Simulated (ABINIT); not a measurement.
# Beyond one shot: NaF (Villiaumite)

Wanted: G0W0 and self-consistent gaps of NaF (Villiaumite), with the cost of the cycles.

Main program and level: ABINIT 10.8.3; PBE and many-body steps on it, plane waves.

The database entry behind the starting cell differs from later determinations by our own check (0.1 to 0.3 % short, probably kX units), so it need not match the best structure at ambient conditions.

## (1) Set-up

Symmetry: Fm-3m, No. 225, cubic system. Conventional cell: a = 4.620 Å, b = 4.620 Å, c = 4.620 Å, α = 90.00°, β = 90.00°, γ = 90.00°. Nearest to Na lie 6 F at 2.31 Å. Nearest to F lie 6 Na at 2.31 Å. Farther neighbours and most contacts between anions are not listed.

The cell and positions come from the Crystallography Open Database and are kept as given unless a step says otherwise.

## (2) Empty states on the mesh, 6×6×6 mesh, 198 bands

This step: ABINIT 10.8.3; DFT, PBE, plane waves, norm-conserving pseudopotentials.

The sums over transitions need many empty states on a uniform mesh; this step solves for them.

Input file run.abi:

```
acell 3*1.0 Angstrom
rprim 
  -0.000000000000 2.310000000000 2.310000000000
  2.310000000000 0.000000000000 2.310000000000
  2.310000000000 2.310000000000 0.000000000000
ntypat 2
znucl 11 9
natom 2
typat 1 2
xred 
  0.000000000000 0.000000000000 0.000000000000
  0.500000000000 0.500000000000 0.500000000000
pp_dirpath "pseudos"
pseudos "Na.upf, F.upf"
ecut 38
ngkpt 6 6 6
nshiftk 1
shiftk 0 0 0
kptopt 1
chksymbreak 0
irdden 1
istwfk *1
nband 198
prtvol 0
optdriver 6
gwr_task "HDIAGO"
paral_kgb 0
occopt 1
indata_prefix "in"
outdata_prefix "out"
tmpdata_prefix "tmp"
```

Command:

```bash
> OMP_NUM_THREADS=1 mpirun -n 8 abinit run.abi > log
```

The log of the run:

```text
.Version 10.8.3 of ABINIT. v10.8.2 released Aug 2026.

 Symmetries : space group Fm -3 m (#225); Bravais cF (face-center cubic)
[... echo of the input left out ...]
== DATASET  1 ==================================================================
-   mpi_nproc: 8, omp_nthreads: 1 (-1 if OMP is not activated)

--- !DatasetInfo
iteration_state: {dtset: 1, }
dimensions: {natom: 2, nkpt: 16, mband: 198, nsppol: 1, nspinor: 1, nspden: 1, mpw: 1874, }
cutoff_energies: {ecut:  38.0, pawecutdg:  -1.0, }
[...]
Direct band gap semiconductor
 Fundamental gap:     6.390 (eV)
   VBM:    -1.330 (eV) at k: [ 0.0000E+00,  0.0000E+00,  0.0000E+00]
   CBM:     5.060 (eV) at k: [ 0.0000E+00,  0.0000E+00,  0.0000E+00]
 Direct gap:         6.390 (eV) at k: [ 0.0000E+00,  0.0000E+00,  0.0000E+00]

== END DATASET(S) ==============================================================
================================================================================

 -outvars: echo values of variables after computation  --------
           etotal      0.0000000000E+00
            nband         198
             nkpt          16
          spgroup         225
 [... the other variables as echoed above ...]

 Calculation completed.
```

The job ended after 13 s (8 MPI ranks of Arm Neoverse V2, shared host; peak memory 2 GiB; 100 s of CPU time).

Numbers from this step:

* gap: 6.390 eV
* k of the valence top: 0, 0, 0
* k of the conduction bottom: 0, 0, 0
* least direct gap: 6.390 eV
* k points computed: 16
* lowest point of the top converged band, above the valence top: 209.1668 eV

On this mesh the gap is 6.390 eV.

The density comes from a self-consistent run that is not shown.

## (3) Screening, 6×6×6 mesh, 190 bands, screening to 261.2 eV

The RPA dielectric matrix is built and inverted for each q.

This step: RPA screening on PBE, plane waves, norm-conserving pseudopotentials.

Changes to run.abi since step 2:

```diff
@@ -20,10 +20,11 @@
 chksymbreak 0
-irdden 1
 istwfk *1
-nband 198
-prtvol 0
-optdriver 6
-gwr_task "HDIAGO"
-paral_kgb 0
 occopt 1
+irdwfk 1
+optdriver 3
+nband 190
+ecuteps 9.6
+inclvkb 2
+awtr 1
+symchi 1
 indata_prefix "in"
```

The log of the run:

```text
.Version 10.8.3 of ABINIT. v10.8.2 released Aug 2026.

 Symmetries : space group Fm -3 m (#225); Bravais cF (face-center cubic)
[... echo of the input left out ...]
== DATASET  1 ==================================================================
-   mpi_nproc: 8, omp_nthreads: 1 (-1 if OMP is not activated)

--- !DatasetInfo
iteration_state: {dtset: 1, }
dimensions: {natom: 2, nkpt: 16, mband: 190, nsppol: 1, nspinor: 1, nspden: 1, mpw: 1874, }
cutoff_energies: {ecut:  38.0, pawecutdg:  -1.0, }
electrons: {nelect:   1.60000000E+01, charge:   0.00000000E+00, occopt:   1.00000000E+00, tsmear:   1.00000000E-02, }

 SCREENING: Calculation of the susceptibility and dielectric matrices

 Based on a program developped by R.W. Godby, V. Olevano, G. Onida, and L. Reining.
 Incorporated in ABINIT by V. Olevano, G.-M. Rignanese, and M. Torrent.
.Using double precision arithmetic ; gwpc =  8

[... cell and pseudopotentials left out ...]
--------------------------------------------------------------------------------

 ==== K-mesh for the wavefunctions ====
 Number of points in the irreducible wedge :    16
[... list of points left out ...]
 Together with 48 symmetry operations and time-reversal symmetry
 yields   216 points in the full Brillouin Zone.

 ==== Q-mesh for the screening function ====
 Number of points in the irreducible wedge :    16
[... list of points left out ...]
 Together with 48 symmetry operations and time-reversal symmetry
 yields   216 points in the full Brillouin Zone.

 setmesh: FFT mesh size selected  =    25x   25x   25
          total number of points  =        15625

 vcoul_init : cutoff-mode = AUXILIARY_FUNCTION
 q-points for optical limit:   1
     1)      0.000010    0.000020    0.000030

- screening: taking advantage of time-reversal symmetry
- Maximum band index for partially occupied states nbvw = 8
- Remaining bands to be divided among processors   nbcw = 182
- Number of bands treated by each node ~22

 Number of electrons calculated from density =   16.0000; Expected =   16.0000
 average of density, n =  0.096174
 r_s =    1.3540
 omega_plasma =   29.9147 [eV]

 calculating chi0 at frequencies [eV] :
  1    0.000000E+00    0.000000E+00
  2    0.000000E+00    2.991468E+01

--------------------------------------------------------------------------------
  q-point number  1        q = ( 0.000000, 0.000000, 0.000000) [r.l.u.]
--------------------------------------------------------------------------------
[... chi0 elements left out ...]
 For q-point:  0.000010 0.000020 0.000030
  dielectric constant =   1.7993
  dielectric constant without local fields =   1.9010

  Average fulfillment of the sum rule on Im[epsilon] for q-point    1 :     83.41  [%]
[... wings left out ...]
  q-point number  2        q = ( 0.166667, 0.000000, 0.000000) [r.l.u.]
--------------------------------------------------------------------------------
[... chi0 elements left out ...]
  Average fulfillment of the sum rule on Im[epsilon] for q-point    2 :     94.22  [%]

 [... 14 further q-points ...]
```

It took 80 s on 8 MPI ranks; peak memory 1.9 GiB.

Numbers from this step:

```yaml
eps_infinity_with_local_fields_on_this_mesh_along_the_program_s_q_direction: 1.799
the_same_without_local_fields: 1.901
plasma_frequency: 29.91 eV
plane_waves_in_the_screening_matrix: 259
```

Local fields lower ε∞ by 5 %.

## (4) G0W0

The self-energy is evaluated for the states that the input lists, and the levels follow from it, in one-shot runs by the linearised quasiparticle equation.

This step: G0W0 on PBE, plane waves, norm-conserving pseudopotentials.

Changes to run.abi since step 3:

```diff
@@ -23,8 +23,15 @@
 irdwfk 1
-optdriver 3
+optdriver 4
 nband 190
+gwcalctyp 0
+ecutsigx 38
+symsigma 1
+nkptgw 1
+kptgw 
+  0.0000000000 0.0000000000 0.0000000000
+bdgw 
+  6 12
 ecuteps 9.6
-inclvkb 2
-awtr 1
-symchi 1
+irdscr 1
+ppmodel 1
 indata_prefix "in"
```

The log of the run:

```text
.Version 10.8.3 of ABINIT. v10.8.2 released Aug 2026.

 Symmetries : space group Fm -3 m (#225); Bravais cF (face-center cubic)
[... echo of the input left out ...]
== DATASET  1 ==================================================================
-   mpi_nproc: 8, omp_nthreads: 1 (-1 if OMP is not activated)

--- !DatasetInfo
iteration_state: {dtset: 1, }
dimensions: {natom: 2, nkpt: 16, mband: 190, nsppol: 1, nspinor: 1, nspden: 1, mpw: 1874, }
cutoff_energies: {ecut:  38.0, pawecutdg:  -1.0, }
electrons: {nelect:   1.60000000E+01, charge:   0.00000000E+00, occopt:   1.00000000E+00, tsmear:   1.00000000E-02, }

 SIGMA: Calculation of the GW corrections

 Based on a program developped by R.W. Godby, V. Olevano, G. Onida, and L. Reining.
 Incorporated in ABINIT by V. Olevano, G.-M. Rignanese, and M. Torrent.
.Using double precision arithmetic ; gwpc =  8

[... cell and pseudopotentials left out ...]
--------------------------------------------------------------------------------

 ==== K-mesh for the wavefunctions ====
 Number of points in the irreducible wedge :    16
[... list of points left out ...]
 Together with 48 symmetry operations and time-reversal symmetry
 yields   216 points in the full Brillouin Zone.

 ==== Q-mesh for screening function ====
 Number of points in the irreducible wedge :    16
[... list of points left out ...]
 Together with 48 symmetry operations and time-reversal symmetry
 yields   216 points in the full Brillouin Zone.

 vcoul_init : cutoff-mode = AUXILIARY_FUNCTION
 q-points for optical limit:   1
     1)      0.000010    0.000020    0.000030
 setmesh: FFT mesh size selected  =    36x   36x   36
          total number of points  =        46656

 Number of electrons calculated from density =   16.0000; Expected =   16.0000
 average of density, n =  0.096174
 r_s =    1.3540
 omega_plasma =   29.9147 [eV]

 === KS Band Gaps ===
  >>>> For spin  1
   Minimum direct gap =   6.3895 [eV], located at k-point      :   0.0000  0.0000  0.0000
   Fundamental gap    =   6.3895 [eV], Top of valence bands at :   0.0000  0.0000  0.0000
                                       Bottom of conduction at :   0.0000  0.0000  0.0000
 SIGMA fundamental parameters:
 PLASMON POLE MODEL  1
 number of plane-waves for SigmaX                 1837
 number of plane-waves for SigmaC and W            259
 number of plane-waves for wavefunctions          1837
 number of bands                                   190
 number of independent spin polarizations            1
 number of spinorial components                      1
 number of k-points in IBZ                          16
 number of q-points in IBZ                          16
 number of symmetry operations                      48
 number of k-points in BZ                          216
 number of q-points in BZ                          216
 number of frequencies for dSigma/dE                 9
 frequency step for dSigma/dE [eV]                0.25
 number of omega for Sigma on real axis              0
 max omega for Sigma on real axis  [eV]           0.00
 zcut for avoiding poles [eV]                     0.10

 EPSILON^-1 parameters (SCR file):
 dimension of the eps^-1 matrix on file            259
 dimension of the eps^-1 matrix used               259
 number of plane-waves for wavefunctions          1837
 number of bands                                   190
 number of q-points in IBZ                          16
 number of frequencies                               2
 number of real frequencies                          1
 number of imag frequencies                          1

 matrix elements of self-energy operator (all in [eV])

 Perturbative Calculation

--- !SelfEnergy_ee
iteration_state: {dtset: 1, }
kpoint     : [   0.000,    0.000,    0.000, ]
spin       : 1
KS_gap     :    6.390
QP_gap     :   10.631
Delta_QP_KS:    4.241
data: !SigmaeeData |
     Band     E0 <VxcDFT>   SigX SigC(E0)      Z dSigC/dE  Sig(E)    E-E0       E
        6  -1.330 -22.508 -30.235   4.218   0.823  -0.215 -25.395  -2.887  -4.217
        7  -1.330 -22.508 -30.235   4.218   0.823  -0.215 -25.395  -2.887  -4.217
        8  -1.330 -22.508 -30.235   4.218   0.823  -0.215 -25.395  -2.887  -4.217
        9   5.060  -9.465  -5.324  -2.644   0.904  -0.106  -8.111   1.354   6.414
       10  17.827  -7.169  -2.170  -3.229   0.903  -0.108  -5.571   1.598  19.424
       11  17.827  -7.169  -2.170  -3.229   0.903  -0.108  -5.571   1.598  19.424
       12  17.827  -7.169  -2.170  -3.229   0.903  -0.108  -5.571   1.598  19.424

== END DATASET(S) ==============================================================
================================================================================

 -outvars: echo values of variables after computation  --------
           etotal      0.0000000000E+00
            nband         190
             nkpt          16
          spgroup         225
 [... the other variables as echoed above ...]

 Calculation completed.
```

The job ended after 9.2 s (8 MPI ranks; peak memory 2 GiB; 73 s of CPU time).

This step gave:

* G0W0 gap on the points computed: 10.63 eV
* starting gap on the mesh: 6.390 eV
* k of the valence top: 0, 0, 0
* k of the conduction bottom: 0, 0, 0
* Z at the valence top: 0.823
* Z at the conduction bottom: 0.904
* least direct G0W0 gap on the computed points: 10.63 eV

The gap on the mesh goes from 6.39 eV to 10.63 eV, a correction of +4.24 eV.

## (5) evGW0, cycle 1

This step: evGW0 on PBE, plane waves, norm-conserving pseudopotentials.

Changes to run.abi since step 4:

```diff
@@ -25,10 +25,40 @@
 nband 190
-gwcalctyp 0
+gwcalctyp 10
 ecutsigx 38
 symsigma 1
-nkptgw 1
+nkptgw 16
 kptgw 
   0.0000000000 0.0000000000 0.0000000000
+  0.1666666667 0.0000000000 0.0000000000
+  0.3333333333 0.0000000000 0.0000000000
+  0.5000000000 0.0000000000 0.0000000000
+  0.1666666667 0.1666666667 0.0000000000
+  0.3333333333 0.1666666667 0.0000000000
+  0.5000000000 0.1666666667 0.0000000000
+  -0.3333333333 0.1666666667 0.0000000000
+  -0.1666666667 0.1666666667 0.0000000000
+  0.3333333333 0.3333333333 0.0000000000
+  0.5000000000 0.3333333333 0.0000000000
+  -0.3333333333 0.3333333333 0.0000000000
+  0.5000000000 0.5000000000 0.0000000000
+  0.5000000000 0.3333333333 0.1666666667
+  -0.3333333333 0.3333333333 0.1666666667
+  -0.3333333333 0.5000000000 0.1666666667
 bdgw 
-  6 12
+  1 15
+  1 15
+  1 15
+  1 15
+  1 15
+  1 15
+  1 15
+  1 15
+  1 15
+  1 15
+  1 15
+  1 15
+  1 15
+  1 15
+  1 15
+  1 15
 ecuteps 9.6
```

The log of the run:

```text
.Version 10.8.3 of ABINIT. v10.8.2 released Aug 2026.

 Symmetries : space group Fm -3 m (#225); Bravais cF (face-center cubic)
[... echo of the input left out ...]
== DATASET  1 ==================================================================
-   mpi_nproc: 8, omp_nthreads: 1 (-1 if OMP is not activated)

--- !DatasetInfo
iteration_state: {dtset: 1, }
dimensions: {natom: 2, nkpt: 16, mband: 190, nsppol: 1, nspinor: 1, nspden: 1, mpw: 1874, }
cutoff_energies: {ecut:  38.0, pawecutdg:  -1.0, }
electrons: {nelect:   1.60000000E+01, charge:   0.00000000E+00, occopt:   1.00000000E+00, tsmear:   1.00000000E-02, }

 SIGMA: Calculation of the GW corrections

 Based on a program developped by R.W. Godby, V. Olevano, G. Onida, and L. Reining.
 Incorporated in ABINIT by V. Olevano, G.-M. Rignanese, and M. Torrent.
.Using double precision arithmetic ; gwpc =  8

[... cell and pseudopotentials left out ...]
--------------------------------------------------------------------------------

 ==== K-mesh for the wavefunctions ====
 Number of points in the irreducible wedge :    16
[... list of points left out ...]
 Together with 48 symmetry operations and time-reversal symmetry
 yields   216 points in the full Brillouin Zone.

 ==== Q-mesh for screening function ====
 Number of points in the irreducible wedge :    16
[... list of points left out ...]
 Together with 48 symmetry operations and time-reversal symmetry
 yields   216 points in the full Brillouin Zone.

 vcoul_init : cutoff-mode = AUXILIARY_FUNCTION
 q-points for optical limit:   1
     1)      0.000010    0.000020    0.000030
 setmesh: FFT mesh size selected  =    36x   36x   36
          total number of points  =        46656

 Number of electrons calculated from density =   16.0000; Expected =   16.0000
[...]
QP_gap     :   17.723
Delta_QP_KS:    4.804
data: !SigmaeeData |
     Band     E_DFT   <VxcDFT>   E(N-1)  <Hhartree>   SigX  SigC[E(N-1)]    Z     dSigC/dE  Sig[E(N)]  DeltaE  E(N)_pert E(N)_diago
[...]
--- !SelfEnergy_ee
iteration_state: {dtset: 1, }
kpoint     : [  -0.333,    0.500,    0.167, ]
spin       : 1
KS_gap     :   13.814
QP_gap     :   18.900
Delta_QP_KS:    5.086
data: !SigmaeeData |
     Band     E_DFT   <VxcDFT>   E(N-1)  <Hhartree>   SigX  SigC[E(N-1)]    Z     dSigC/dE  Sig[E(N)]  DeltaE  E(N)_pert E(N)_diago
[...]
14    24.906   -10.874    24.906    35.780    -4.273    -3.810     0.872    -0.147    -8.439     2.435    27.340    27.101
       15    25.000    -8.141    25.000    33.141    -2.407    -3.633     0.880    -0.136    -6.291     1.850    26.850    27.697

 New Fermi energy :        3.159513E-02 Ha ,    8.597473E-01 eV
 New Exchange energy :    -1.103264E+01 Ha ,   -3.002135E+02 eV

 === QP Band Gaps ===
  >>>> For spin  1
   Minimum direct gap =  11.3959 [eV], located at k-point      :   0.0000  0.0000  0.0000
   Fundamental gap    =  11.3959 [eV], Top of valence bands at :   0.0000  0.0000  0.0000
                                       Bottom of conduction at :   0.0000  0.0000  0.0000

 writing QP data on file : out_QPS

 Convergence of QP corrections
 >>>>> For spin  1 <<<<<
.  kptgw no:  1; Maximum DeltaE = ( -44.643   0.780) for band index:  1
.  kptgw no:  2; Maximum DeltaE = ( -41.565  -1.218) for band index:  1
.  kptgw no:  3; Maximum DeltaE = ( -29.899  -0.855) for band index:  1
[...]
.  kptgw no: 15; Maximum DeltaE = ( -28.296  -0.670) for band index:  1
.  kptgw no: 16; Maximum DeltaE = ( -31.310  -0.711) for band index:  1

== END DATASET(S) ==============================================================
================================================================================

 -outvars: echo values of variables after computation  --------
           etotal      0.0000000000E+00
            nband         190
             nkpt          16
          spgroup         225
 [... the other variables as echoed above ...]

 Calculation completed.
```

Elapsed: 19 min, on 8 MPI ranks; peak memory 3.1 GiB.

Numbers from this step:

```
quasiparticle gap on the mesh                         : 11.40 eV
gap of the density functional on the mesh             : 6.390 eV
k of the valence top                                  : 0, 0, 0
k of the conduction bottom                            : 0, 0, 0
Z at the valence top                                  : 0.823
Z at the conduction bottom                            : 0.904
least direct quasiparticle gap on the computed points : 11.40 eV
```

Against G0W0 in ABINIT (6×6×6 mesh, 190 bands, screening to 261.2 eV, Godby-Needs plasmon pole), the gap moves by +0.765 eV. This first cycle still uses the starting levels; it takes the full correction, at all points of the mesh, and its linearised value is 10.631 eV.

## (6) evGW0, cycle 2

The corrected levels of the last cycle go back in.

Changes to run.abi since step 5:

```diff
@@ -66,2 +66,3 @@
 ppmodel 1
+irdqps 1
 indata_prefix "in"
```

The log of the run:

```text
.Version 10.8.3 of ABINIT. v10.8.2 released Aug 2026.

 Symmetries : space group Fm -3 m (#225); Bravais cF (face-center cubic)
[... echo of the input left out ...]
== DATASET  1 ==================================================================
-   mpi_nproc: 8, omp_nthreads: 1 (-1 if OMP is not activated)

--- !DatasetInfo
iteration_state: {dtset: 1, }
dimensions: {natom: 2, nkpt: 16, mband: 190, nsppol: 1, nspinor: 1, nspden: 1, mpw: 1874, }
cutoff_energies: {ecut:  38.0, pawecutdg:  -1.0, }
[...]
.  kptgw no:  3; Maximum DeltaE = (  -0.332  -0.863) for band index:  1
[...]
.  kptgw no: 15; Maximum DeltaE = (   0.981  -0.038) for band index:  2
.  kptgw no: 16; Maximum DeltaE = (   1.048  -0.007) for band index:  4

== END DATASET(S) ==============================================================
================================================================================

 -outvars: echo values of variables after computation  --------
           etotal      0.0000000000E+00
            nband         190
             nkpt          16
          spgroup         225
 [... the other variables as echoed above ...]

 Calculation completed.
```

Wall time 19 min (8 MPI ranks); peak memory 3.1 GiB.

Numbers from this step:

```
quasiparticle gap on the mesh                         : 11.29 eV
gap of the density functional on the mesh             : 6.390 eV
k of the valence top                                  : 0, 0, 0
k of the conduction bottom                            : 0, 0, 0
least direct quasiparticle gap on the computed points : 11.29 eV
```

Against the cycle before, the gap moves by −0.111 eV.

## (7) The runs together

Times are wall times on 8 MPI ranks of Arm Neoverse V2, shared host, good to a factor of about two. A run's time includes the screening step that it read.

```tsv
run	mesh	bands	screening cutoff (eV)	DFT gap (eV)	gap on the mesh (eV)	direct (eV)	ε∞ used	time
G0W0	6×6×6	190	261.2	6.390	10.631	10.631	1.80	90 s
evGW0, cycle 1	6×6×6	190	261.2	6.390	11.396	11.396	1.80	21 min
evGW0, cycle 2	6×6×6	190	261.2	6.390	11.285	11.285	1.80	21 min
```

## (8) Outcome

```
G0W0           : 10.631 eV
evGW0, cycle 1 : 11.396 eV
evGW0, cycle 2 : 11.285 eV
known limits   : not at the basis limit
```

What this shows: Only the bands that the input lists are updated; the others, empty or deep, keep the functional's energies or take a rigid shift. evGW0 ends at 11.29 eV, +0.65 eV from G0W0, after 2 cycles that took 39 min beside the first screening; the last moved the gap by 0.111 eV, so the loop had not settled. The first cycle of evGW0 takes the full correction, without the factor Z, so it overshoots the one-shot value. Bands and cutoff are finite, so the gap is not at the basis limit. The miss can reach some tenths of an eV and take either sign; the mesh is an error of its own.

[Paths, hosts, dates, memory and timing lines, banners, echoed tables and standing remarks are left out of the program output.]

[Logs are printed without paths, hosts, clocks, repeated set-up lines and the standing remarks that a program may print on its own settings, such as how far it seeks lower states.]

[Runs of the session that timed out or met a known fault of the program may be left out.]

[Hosts, paths, dates, database ids (printed as entryN), source tags and the programs' standing remarks are cut or masked in the printed files.]

[G0W0 gaps are taken among the corrected bands and points alone; a level outside them can change the order at an edge.]

[Where the unnamed code stands beside ABINIT at settings called matched, ABINIT's density can come from a denser mesh and the files from another edition; pairs whose starting gaps differed by over 0.03 eV were left out, so agreement reads better than it is.]
